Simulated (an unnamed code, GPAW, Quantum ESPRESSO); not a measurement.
# Angle-resolved view of monolayer SnO, part 5 of 7

How far below the vacuum do the levels of monolayer SnO lie, and where along the normal do they sit?

unnamed code, Quantum ESPRESSO 7.5 and GPAW 26.7.0; DFT, PBEsol, plane-wave PAW, default files, scalar-relativistic (the session's first sound run).

So far, ionisation potential, upper face (eV): step 2 (relaxation, PBEsol) 5.56; step 3 (layer-resolved bands, DOS and potential, PBEsol) 5.55; step 4 (with spin–orbit coupling, PBEsol spin-orbit) 5.56; step 6 (Quantum ESPRESSO: planar potential) 5.55.

### Step 7. Projected DOS and spectra

Level of this step: DFT, PBEsol, plane waves, ultrasoft GBRV pseudopotentials, scalar-relativistic (Quantum ESPRESSO).

projwfc.x splits the states by atom and shell, which the spectra need, since each shell has its own cross section.

Contents of projwfc.in:

```
&projwfc
  prefix = 'pes'
  outdir = './tmp'
  filpdos = 'pes'
  ngauss = 0
  degauss = 0.00882
  DeltaE = 0.05
  Emin = -30.39
  Emax = 11.61
/
```

Started as:

```console
$ OMP_NUM_THREADS=1 mpirun -n 8 projwfc.x -in projwfc.in > projwfc.out
```

The log of the run:

```text
[banner, memory and clock lines left out]
Program PROJWFC v.7.5 starts

          URL

     ./tmp/pes.save/

     IMPORTANT: XC functional enforced from input :
     Exchange-correlation= PBESOL
                           (   1   4  10   8   0   0   0)
     Any further DFT definition will be discarded
     Please, verify this is what you really want

     negative rho (up, down):  2.192E-04 0.000E+00

     Gaussian broadening (read from input): ngauss,degauss=   0    0.008820

     Calling projwave ....
     one sub-group per band group will be used

     linear algebra parallelized on   4 procs

  Problem Sizes
  natomwfc =           26
  nx       =           13
  nbnd     =           28
  nkstot   =           34
  npwx     =          926
  nkb      =           62

     Atomic states used for projection
     (read from pseudopotential files):

     state #   1: atom   1 (Sn ), wfc  1 (l=2 m= 1)
     state #   2: atom   1 (Sn ), wfc  1 (l=2 m= 2)
     state #   3: atom   1 (Sn ), wfc  1 (l=2 m= 3)
     state #   4: atom   1 (Sn ), wfc  1 (l=2 m= 4)
     state #   5: atom   1 (Sn ), wfc  1 (l=2 m= 5)
     state #   6: atom   1 (Sn ), wfc  2 (l=0 m= 1)
     state #   7: atom   1 (Sn ), wfc  3 (l=1 m= 1)
     state #   8: atom   1 (Sn ), wfc  3 (l=1 m= 2)
     state #   9: atom   1 (Sn ), wfc  3 (l=1 m= 3)
     state #  10: atom   2 (O  ), wfc  1 (l=0 m= 1)
     state #  11: atom   2 (O  ), wfc  2 (l=1 m= 1)
     state #  12: atom   2 (O  ), wfc  2 (l=1 m= 2)
     state #  13: atom   2 (O  ), wfc  2 (l=1 m= 3)
     state #  14: atom   3 (O  ), wfc  1 (l=0 m= 1)
     state #  15: atom   3 (O  ), wfc  2 (l=1 m= 1)
     state #  16: atom   3 (O  ), wfc  2 (l=1 m= 2)
     state #  17: atom   3 (O  ), wfc  2 (l=1 m= 3)
     state #  18: atom   4 (Sn ), wfc  1 (l=2 m= 1)
     state #  19: atom   4 (Sn ), wfc  1 (l=2 m= 2)
     state #  20: atom   4 (Sn ), wfc  1 (l=2 m= 3)
     state #  21: atom   4 (Sn ), wfc  1 (l=2 m= 4)
     state #  22: atom   4 (Sn ), wfc  1 (l=2 m= 5)
     state #  23: atom   4 (Sn ), wfc  2 (l=0 m= 1)
     state #  24: atom   4 (Sn ), wfc  3 (l=1 m= 1)
     state #  25: atom   4 (Sn ), wfc  3 (l=1 m= 2)
     state #  26: atom   4 (Sn ), wfc  3 (l=1 m= 3)

 k =   0.0000000000  0.0000000000  0.0000000000
==== e(   1) =   -22.13125 eV ====
     psi = 0.434*[#   4]+0.434*[#  21]+0.058*[#  10]+0.058*[#  14]+0.008*[#   5]
          +0.008*[#  22]
    |psi|^2 = 1.000
==== e(   2) =   -21.71097 eV ====
     psi = 0.487*[#   4]+0.487*[#  21]+0.009*[#   5]+0.009*[#  22]+0.004*[#  11]
          +0.004*[#  15]
    |psi|^2 = 1.000
==== e(   3) =   -21.66274 eV ====
     psi = 0.282*[#  20]+0.282*[#   3]+0.213*[#  19]+0.213*[#   2]+0.003*[#  12]
          +0.003*[#  16]+0.002*[#  13]+0.002*[#  17]
    |psi|^2 = 1.000
==== e(   4) =   -21.66270 eV ====
     psi = 0.282*[#  19]+0.282*[#   2]+0.213*[#  20]+0.213*[#   3]+0.003*[#  13]
          +0.003*[#  17]+0.002*[#  12]+0.002*[#  16]
    |psi|^2 = 1.000
==== e(   5) =   -21.63572 eV ====
     psi = 0.491*[#  22]+0.491*[#   5]+0.009*[#   4]+0.009*[#  21]
    |psi|^2 = 1.000
==== e(   6) =   -21.60696 eV ====
     psi = 0.498*[#  18]+0.497*[#   1]+0.002*[#  11]+0.002*[#  15]
    |psi|^2 = 1.000
==== e(   7) =   -21.59983 eV ====
     psi = 0.491*[#   5]+0.491*[#  22]+0.009*[#   4]+0.009*[#  21]
    |psi|^2 = 1.000
==== e(   8) =   -21.57372 eV ====
     psi = 0.490*[#   1]+0.489*[#  18]+0.008*[#  10]+0.008*[#  14]+0.002*[#   6]
          +0.002*[#  23]+0.001*[#   7]+0.001*[#  24]
    |psi|^2 = 1.000
==== e(   9) =   -21.56527 eV ====
     psi = 0.250*[#   2]+0.250*[#  19]+0.249*[#   3]+0.248*[#  20]
    |psi|^2 = 1.000
==== e(  10) =   -21.56527 eV ====
     psi = 0.250*[#   3]+0.250*[#  20]+0.249*[#   2]+0.248*[#  19]
    |psi|^2 = 1.000
==== e(  11) =   -20.47716 eV ====
     psi = 0.349*[#  10]+0.349*[#  14]+0.081*[#   6]+0.081*[#  23]+0.059*[#   7]
          +0.059*[#  24]+0.010*[#   1]+0.010*[#  18]
    |psi|^2 = 0.998
==== e(  12) =   -17.63180 eV ====
     psi = 0.441*[#  10]+0.441*[#  14]+0.057*[#   4]+0.057*[#  21]+0.001*[#   5]
          +0.001*[#  22]
    |psi|^2 = 0.997
==== e(  13) =    -8.76595 eV ====
     psi = 0.262*[#   6]+0.262*[#  23]+0.218*[#  11]+0.218*[#  15]+0.017*[#   7]
          +0.017*[#  24]+0.002*[#   1]+0.002*[#  18]
    |psi|^2 = 0.997
==== e(  14) =    -6.48868 eV ====
     psi = 0.222*[#  13]+0.222*[#  17]+0.170*[#  12]+0.170*[#  16]+0.058*[#   8]
          +0.058*[#  25]+0.044*[#   9]+0.044*[#  26]+0.003*[#   2]+0.003*[#  19]
          +0.002*[#   3]+0.002*[#  20]
    |psi|^2 = 0.995
==== e(  15) =    -6.48854 eV ====
     psi = 0.222*[#  12]+0.222*[#  16]+0.170*[#  13]+0.170*[#  17]+0.058*[#   9]
          +0.058*[#  26]+0.044*[#   8]+0.044*[#  25]+0.003*[#   3]+0.003*[#  20]
          +0.002*[#   2]+0.002*[#  19]
    |psi|^2 = 0.995
==== e(  16) =    -5.26080 eV ====
     psi = 0.401*[#   6]+0.401*[#  23]+0.049*[#   7]+0.049*[#  24]+0.046*[#  10]
          +0.046*[#  14]
    |psi|^2 = 0.991
[...]
psi = 0.488*[#  11]+0.488*[#  15]+0.004*[#   4]+0.004*[#  21]
[...]
psi = 0.265*[#  12]+0.265*[#  16]+0.202*[#  13]+0.202*[#  17]+0.016*[#   8]
          +0.016*[#  25]+0.012*[#   9]+0.012*[#  26]
[...]
psi = 0.265*[#  13]+0.265*[#  17]+0.202*[#  12]+0.202*[#  16]+0.016*[#   9]
          +0.016*[#  26]+0.012*[#   8]+0.012*[#  25]
[...]
psi = 0.212*[#  11]+0.212*[#  15]+0.166*[#   7]+0.166*[#  24]+0.105*[#   6]
          +0.104*[#  23]
[...]
psi = 0.281*[#  24]+0.280*[#   7]+0.117*[#  23]+0.117*[#   6]+0.046*[#  11]
          +0.046*[#  15]
[...]
psi = 0.335*[#   7]+0.334*[#  24]+0.084*[#  10]+0.084*[#  14]+0.013*[#   6]
          +0.013*[#  23]
[...]
psi = 0.019*[#   7]+0.019*[#  24]+0.005*[#  10]+0.005*[#  14]
[...]
psi = 0.007*[#   7]+0.007*[#  24]+0.001*[#  11]+0.001*[#  15]
[...]
+0.013*[#  17]+0.010*[#  12]+0.010*[#  16]
[...]
+0.013*[#  16]+0.010*[#  13]+0.010*[#  17]
[...]
psi = 0.023*[#   7]+0.023*[#  24]+0.005*[#  10]+0.005*[#  14]
[...]
psi = 0.004*[#  11]+0.004*[#  15]+0.002*[#   6]+0.002*[#  23]
[...]
k =   0.0083727220  0.1247192751  0.0000000000
[...]
+0.023*[#  20]+0.007*[#   5]+0.007*[#  22]+0.001*[#   9]+0.001*[#  26]

[...]
+0.008*[#  22]+0.006*[#   1]+0.006*[#  18]+0.004*[#  11]+0.004*[#  15]
          +0.004*[#  10]+0.004*[#  14]
[...]
+0.005*[#  16]+0.003*[#   3]+0.003*[#  20]
[...]
+0.008*[#  21]
[...]
+0.007*[#  21]
[...]
+0.008*[#  21]
[...]
+0.003*[#  18]
[...]
+0.002*[#  13]+0.002*[#  17]
[...]
+0.002*[#   9]+0.002*[#  26]
[...]
+0.002*[#   3]+0.002*[#  20]+0.001*[#  12]+0.001*[#  16]
[...]
+0.003*[#   4]+0.003*[#  21]
[...]
+0.004*[#   7]+0.004*[#  24]+0.002*[#   8]+0.002*[#  25]
[...]
+0.004*[#  11]+0.004*[#  15]
[...]
+0.005*[#  13]+0.005*[#  17]+0.001*[#   8]+0.001*[#  25]
[...]
+0.002*[#  26]
[...]
k =   0.0251181660  0.3741578254  0.0000000000
[...]
+0.002*[#   6]+0.002*[#  23]+0.001*[#   1]+0.001*[#  18]
[...]
+0.001*[#   2]+0.001*[#  11]+0.001*[#  15]+0.001*[#  19]
[...]
+0.001*[#  10]+0.001*[#  14]
[...]
psi = 0.471*[#   1]+0.469*[#  18]+0.029*[#   4]+0.029*[#  21]
[...]
+0.013*[#   4]+0.013*[#  21]+0.005*[#  13]+0.005*[#  17]
[...]
+0.005*[#   7]+0.005*[#  24]+0.003*[#  13]+0.003*[#  17]
[...]
+0.001*[#   4]+0.001*[#  21]+0.001*[#   6]+0.001*[#  23]
[...]
+0.003*[#   4]+0.003*[#  21]
[...]
+0.002*[#  10]+0.002*[#  14]
[...]
+0.001*[#   8]+0.001*[#  25]
[...]
+0.003*[#   6]+0.003*[#  23]+0.001*[#   8]+0.001*[#  25]
[...]
+0.002*[#  10]+0.002*[#  14]
[...]
k =  -0.0334908879 -0.4988771005  0.0000000000
[...]
+0.002*[#  17]+0.002*[#   2]+0.002*[#   4]+0.001*[#  20]
[...]
+0.002*[#  13]+0.002*[#  19]+0.002*[#  21]+0.001*[#   3]
[...]
psi = 0.893*[#  18]+0.081*[#  21]+0.023*[#   3]+0.001*[#  22]
[...]
psi = 0.893*[#   1]+0.081*[#   4]+0.023*[#  20]+0.001*[#   5]
[...]
+0.014*[#  24]+0.013*[#   7]+0.005*[#  17]+0.005*[#  13]
[...]
psi = 0.017*[#  26]+0.009*[#  15]+0.004*[#   7]+0.002*[#   6]
[...]
psi = 0.017*[#   9]+0.009*[#  11]+0.004*[#  24]+0.002*[#  23]
[...]
k =   0.1247187475 -0.0083805780  0.0000000000
[...]
psi = 0.432*[#   1]+0.431*[#  18]+0.067*[#   2]+0.067*[#  19]
[...]
psi = 0.011*[#   7]+0.011*[#  24]
[...]
k =   0.1330914695  0.1163386971  0.0000000000
[...]
psi = 0.282*[#   3]+0.282*[#  20]+0.216*[#   2]+0.216*[#  19]
[...]
psi = 0.015*[#   7]+0.015*[#  24]
[...]
k =   0.1414641915  0.2410579722  0.0000000000
[...]
k =   0.1498369134  0.3657772473  0.0000000000
[...]
k =   0.0912278595 -0.5072576785  0.0000000000
[...]
k =   0.0996005815 -0.3825384034  0.0000000000
[...]
k =   0.1079733035 -0.2578191283  0.0000000000
[...]
k =   0.1163460255 -0.1330998532  0.0000000000
[...]
psi = 0.282*[#   2]+0.282*[#  19]+0.216*[#   3]+0.216*[#  20]
[...]
psi = 0.015*[#   7]+0.015*[#  24]
[...]
k =   0.2494374950 -0.0167611561  0.0000000000
[...]
k =   0.2578102169  0.1079581190  0.0000000000
[...]
+0.105*[#  15]+0.070*[#   8]+0.070*[#  25]+0.037*[#   9]+0.03
[... cut ...]
 -0.1414804312  0.0000000000
[...]
+0.004*[#  16]
[...]
+0.002*[#  15]
[...]
+0.003*[#  16]
[...]
k =   0.3741562424 -0.0251417341  0.0000000000
[...]
+0.001*[#   3]+0.001*[#  11]+0.001*[#  15]+0.001*[#  20]
[...]
+0.024*[#  19]
[...]
psi = 0.471*[#   1]+0.469*[#  18]+0.029*[#   4]+0.029*[#  21]
[...]
+0.013*[#   4]+0.013*[#  21]+0.005*[#  12]+0.005*[#  16]
[...]
+0.005*[#   7]+0.005*[#  24]+0.003*[#  12]+0.003*[#  16]
[...]
+0.001*[#   4]+0.001*[#  21]+0.001*[#   6]+0.001*[#  23]
[...]
+0.003*[#  20]+0.002*[#  12]+0.002*[#  16]
[...]
+0.002*[#  20]+0.002*[#  12]+0.002*[#  16]
[...]
+0.002*[#  10]+0.002*[#  14]
[...]
+0.001*[#   9]+0.001*[#  26]
[...]
+0.003*[#   6]+0.003*[#  23]+0.001*[#   9]+0.001*[#  26]
[...]
+0.002*[#  25]
[...]
+0.002*[#  10]+0.002*[#  14]
[...]
k =   0.3825289644  0.0995775410  0.0000000000
[...]
+0.001*[#  23]
[...]
+0.004*[#   8]+0.004*[#  24]+0.004*[#  25]
[...]
+0.002*[#  13]+0.002*[#  17]
[...]
+0.001*[#  11]+0.001*[#  15]
[...]
+0.023*[#  21]+0.004*[#   3]+0.004*[#  20]
[...]
+0.003*[#   5]+0.003*[#  20]+0.003*[#  22]
[...]
+0.004*[#  12]+0.004*[#  16]+0.004*[#  26]
[...]
+0.004*[#  24]+0.003*[#  12]+0.003*[#  16]
[...]
+0.001*[#   7]+0.001*[#  24]
[...]
+0.002*[#   7]+0.002*[#  24]
    |psi|^2 = 0.995
==== e(  15) =    -6.37884 eV ====
     psi = 0.174*[#  11]+0.174*[#  15]+0.099*[#  13]+0.099*[#  17]+0.074*[#   8]
[...]
+0.005*[#  14]
    |psi|^2 = 0.994
==== e(  16) =    -5.15649 eV ====
     psi = 0.309*[#  11]+0.309*[#  15]+0.057*[#  13]+0.057*[#  17]+0.049*[#   8]
[...]
+0.004*[#  14]+0.002*[#   4]+0.002*[#  21]
    |psi|^2 = 0.993
==== e(  17) =    -4.98925 eV ====
     psi = 0.254*[#  13]+0.254*[#  17]+0.145*[#  12]+0.145*[#  16]+0.047*[#   9]
[...]
+0.012*[#  11]+0.012*[#  15]+0.002*[#   3]+0.002*[#  20]+0.002*[#   7]
          +0.002*[#  24]
    |psi|^2 = 0.991
==== e(  18) =    -3.84677 eV ====
     psi = 0.337*[#  13]+0.337*[#  17]+0.044*[#  12]+0.044*[#  16]+0.040*[#  11]
          +0.040*[#  15]+0.024*[#   9]+0.024*[#  26]+0.021*[#   8]+0.021*[#  25]
          +0.015*[#   6]+0.015*[#  23]+0.009*[#  10]+0.009*[#  14]+0.003*[#   7]
          +0.003*[#  24]+0.001*[#   4]+0.001*[#  21]+0.001*[#   3]+0.001*[#  20]

    |psi|^2 = 0.990
==== e(  19) =    -2.66306 eV ====
     psi = 0.148*[#   6]+0.148*[#  23]+0.147*[#  12]+0.147*[#  16]+0.144*[#   7]
          +0.144*[#  24]+0.034*[#   8]+0.034*[#  25]+0.015*[#  11]+0.015*[#  15]
          +0.006*[#  13]+0.006*[#  17]+0.002*[#  10]+0.002*[#  14]
    |psi|^2 = 0.992
==== e(  20) =    -1.68295 eV ====
     psi = 0.157*[#   6]+0.157*[#  23]+0.157*[#   7]+0.157*[#  24]+0.137*[#  11]
          +0.137*[#  15]+0.035*[#  12]+0.036*[#  16]+0.004*[#   8]+0.004*[#  25]
          +0.002*[#  13]+0.002*[#  17]
    |psi|^2 = 0.987
==== e(  21) =     1.74010 eV ====
     psi = 0.310*[#  25]+0.309*[#   8]+0.067*[#  11]+0.067*[#  15]+0.027*[#   6]
          +0.027*[#  23]+0.024*[#  10]+0.024*[#  14]+0.010*[#   9]+0.010*[#  26]
          +0.004*[#   7]+0.004*[#  24]+0.003*[#  13]+0.003*[#  17]
    |psi|^2 = 0.892
==== e(  22) =     2.11718 eV ====
     psi = 0.288*[#   8]+0.288*[#  25]+0.056*[#  12]+0.056*[#  16]+0.035*[#  11]
          +0.035*[#  15]+0.023*[#  10]+0.023*[#  14]+0.007*[#   9]+0.007*[#  26]
          +0.004*[#   7]+0.004*[#  24]+0.002*[#   6]+0.002*[#  23]
    |psi|^2
```

Numbers from this step:

| Quantity | Value |
| --- | --- |
| gap from the DOS mesh | 3.007 eV |

(Part 5 of 7 ends here.)

[Logs are printed without paths, hosts, clocks, repeated set-up lines and the standing remarks that a program may print on its own settings, such as how far it seeks lower states.]

[Hosts, paths, dates, database ids (printed as entryN), source tags and the programs' standing remarks are cut or masked in the printed files.]

[Maps of the electrostatic potential energy from the unnamed code leave out the sawtooth potential of an applied field or a dipole correction, so their vacuum need not be flat; work functions include it.]
